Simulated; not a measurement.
The crystal is PPbS3 (P2_1/c).

```
P Pb S
1.0
     6.72013    0.00000    0.00000
     0.00000    7.54168    0.00000
    -6.44452    0.00000    9.40577
P Pb S
4 4 12
Direct
  0.37215 0.39146 0.93454
  0.37215 0.10854 0.43454
  0.62785 0.60854 0.06546
  0.62785 0.89146 0.56546
  0.28346 0.87921 0.74890
  0.71654 0.37921 0.75110
  0.71654 0.12079 0.25110
  0.28346 0.62079 0.24890
  0.77680 0.80978 0.46243
  0.41051 0.79993 0.05935
  0.41051 0.70007 0.55935
  0.22320 0.30978 0.03757
  0.13483 0.49587 0.74069
  0.13483 0.00413 0.24069
  0.58949 0.20007 0.94065
  0.22320 0.19022 0.53757
  0.86517 0.50413 0.25931
  0.58949 0.29993 0.44065
  0.86517 0.99587 0.75931
  0.77680 0.69022 0.96243
```

The cell and positions are those that the Materials Project relaxed with its own functionals (PBE, PBE+U or r2SCAN), kept fixed. Spin-orbit coupling is left out unless a run names it. PAW set soft_2, made with PBE.

Gaps computed with an electronic-structure code without a self-energy: LDA 2.07 eV, LDA+SOC 1.81 eV and PBE0 3.67 eV. The mean ε∞ by LDA perturbation theory is 8.16.

**Question.** Estimate the G0W0@LDA gap with 2×2×2 mesh, 924 empty bands, screening to 90 eV, default PAW files.

About 3.09 eV: on its mesh the run moves the gap from 2.25 eV by +0.84 eV. Among the scalar-relativistic levels given, PBE0 is nearest (+0.58 eV). One-shot corrections scale roughly with one over ε∞, here 0.12. Spin-orbit coupling is not in that value; its −0.26 eV at the LDA level would bring it to about 2.83 eV. Bands and cutoff are finite, so the gap is not at the basis limit. The miss can reach some tenths of an eV and take either sign; the mesh is an error of its own. The 2×2×2 mesh is coarse for this cell (its supercell is 13 Å along the shortest edge). The RPA ε∞ on it, from the LDA start, is 7.57, 7.90 and 8.13; such meshes misread the long-range screening, most where the gap is narrow. Where an edge is built on 6p states of lead, bismuth or thallium, scalar-relativistic gaps usually stand too wide, by a few tenths to over one eV. The many-body steps are scalar-relativistic: spin-orbit coupling is not in them.

Wall times in the study that this comes from, which may hold more runs than are used here (PPbS3, 20 atoms, cutoff 420 eV), all on 1 × NVIDIA GB200 (shared by up to 2 runs) with 24 threads of Arm Neoverse V2, shared host:

| run | level | k-mesh | empty bands | screening cutoff | frequencies | wall time |
| --- | --- | --- | --- | --- | --- | --- |
| SCF and bands | LDA | 4×4×4 | – | – | – | 3.9 s |
| G0W0 | LDA | 2×2×2 | 924 | 90 eV | contour deformation | 16 s |
| SCF and bands | LDA, spin-orbit | 4×4×4 | – | – | – | 4.5 s |
| dielectric response | LDA | 4×4×2 | – | – | – | 15 s |
| SCF and bands | PBE0 | 4×2×2 | – | – | – | 23 s |

[Paths, hosts, dates, memory and timing lines, banners, echoed tables and standing remarks are left out of the program output.]

[Logs are printed without paths, hosts, clocks, repeated set-up lines and the standing remarks that a program may print on its own settings, such as how far it seeks lower states.]

[Runs of the session that timed out or met a known fault of the program may be left out.]

[Cells called generated may have been cut or substituted from an entry of the Crystallography Open Database or the Materials Project.]

[Hosts, paths, dates, database ids (printed as entryN), source tags and the programs' standing remarks are cut or masked in the printed files.]
